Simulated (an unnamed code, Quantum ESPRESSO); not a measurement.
# KCl: vibrational entropy S against temperature, fitted and tested on a withheld row

System: KCl, 1 K and 1 Cl in the cell, space group Pm-3m. Cell as run: a = 3.635, b = 3.635, c = 3.635 Å, angles 90.0, 90.0, 90.0°, 2 atoms.

Method: DFT LDA, scalar-relativistic, plane waves, PseudoDojo norm-conserving pseudopotentials (Quantum ESPRESSO 7.5). Settings shared by all rows: cutoff 72 Ry, 6×6×6 k-mesh, fixed occupations, 2×2×2 q-mesh, acoustic sum rule “simple”, DOS mesh 12×12×12. These are harmonic frequencies at zero temperature: anharmonic shifts and linewidths and thermal expansion are left out. The q mesh stands for a supercell only 7.3 Å across, so branches between the solved wavevectors are rough. The structure comes from a database and need not be the phase that is stable at ambient conditions.

Harmonic thermodynamic functions per atom, summed over the density of states scaled to three modes an atom; melting is ignored.

Computed values, one withheld:

| temperature (K) | vibrational entropy S (J/mol-atom/K) |
| --- | --- |
| 0 | 0.00 |
| 50 | 4.68 |
| 100 | 15.13 |
| 200 | 30.10 |
| 300 | 39.75 |
| 400 | 46.76 |
| 500 | ? |
| 600 | 56.75 |
| 700 | 60.57 |
| 800 | 63.88 |
| 900 | 66.81 |
| 1000 | 69.43 |

**Question.** Choose a law, fit it, and give the withheld vibrational entropy S (temperature = 500 K).

**Law.** At high temperature the harmonic entropy is S = 3R [ln(T/θ₀) + 1] + b/T², with kθ₀ the geometric mean of ħω, so S − 3R ln T is a straight line in 1/T² (3R = 24.943 J/(mol K), T in K). Only rows from 300 K up are used. In symbols, S − 3R ln T = c0 + c1 (10⁴/T²), with vibrational entropy S in J/mol-atom/K.

**Fit.** Least squares on 7 rows: the means are 0.0371096 for 10⁴/T² and -102.779 for S − 3R ln T; the sums about the means are Sxx = 0.00829651 and Sxy = 0.0289658. So c1 = Sxy/Sxx = 3.4913 and c0 = -102.779 − c1 × 0.0371096 = -102.908.

| temperature (K) | 10⁴/T² | S − 3R ln T | computed | fit | computed − fit |
| --- | --- | --- | --- | --- | --- |
| 300 | 0.11111 | -102.5217 | 39.75 | 39.752 | -0.002 |
| 400 | 0.0625 | -102.6875 | 46.76 | 46.758 | 0.002 |
| 600 | 0.027778 | -102.8112 | 56.75 | 56.750 | 0.000 |
| 700 | 0.020408 | -102.8362 | 60.57 | 60.569 | 0.001 |
| 800 | 0.015625 | -102.8569 | 63.88 | 63.883 | -0.003 |
| 900 | 0.012346 | -102.8649 | 66.81 | 66.810 | 0.000 |
| 1000 | 0.01 | -102.8729 | 69.43 | 69.430 | 0.000 |

The intercept is 3R (1 − ln θ₀), so θ₀ = exp(1 − c0/3R) = 168 K, or 117 cm⁻¹.

**Prediction.** At temperature = 500 K, 10⁴/T² = 0.04, the fit gives S − 3R ln T = -102.7683, so the law predicts 52.245 J/mol-atom/K. The computed value is 52.24 J/mol-atom/K, within one unit of its last digit of the prediction. The row lies between fitted rows, so this is an interpolation.

Measured cost of this study's runs, whether or not they are used above (LDA, KCl, 2 atoms, k-mesh 6×6×6, cutoff 72 Ry), on shared hosts:

| program | run | q-mesh | hardware | wall time |
| --- | --- | --- | --- | --- |
| Quantum ESPRESSO's pw.x | SCF | – | 2 MPI ranks of Intel Xeon Platinum 8488C (Sapphire Rapids) | 7 s |
| Quantum ESPRESSO's ph.x | phonons by linear response | 2×2×2 | 2 MPI ranks of Intel Xeon Platinum 8488C (Sapphire Rapids) | 5.6 min |
| Quantum ESPRESSO's matdyn.x | phonon density of states | 2×2×2 | 1 thread of Intel Xeon Platinum 8488C (Sapphire Rapids) | 2 s |

Each time is that of one step. Some steps read the files of earlier runs, which need not all be listed here.

[Hosts, paths, dates, database ids (printed as entryN), source tags and the programs' standing remarks are cut or masked in the printed files.]
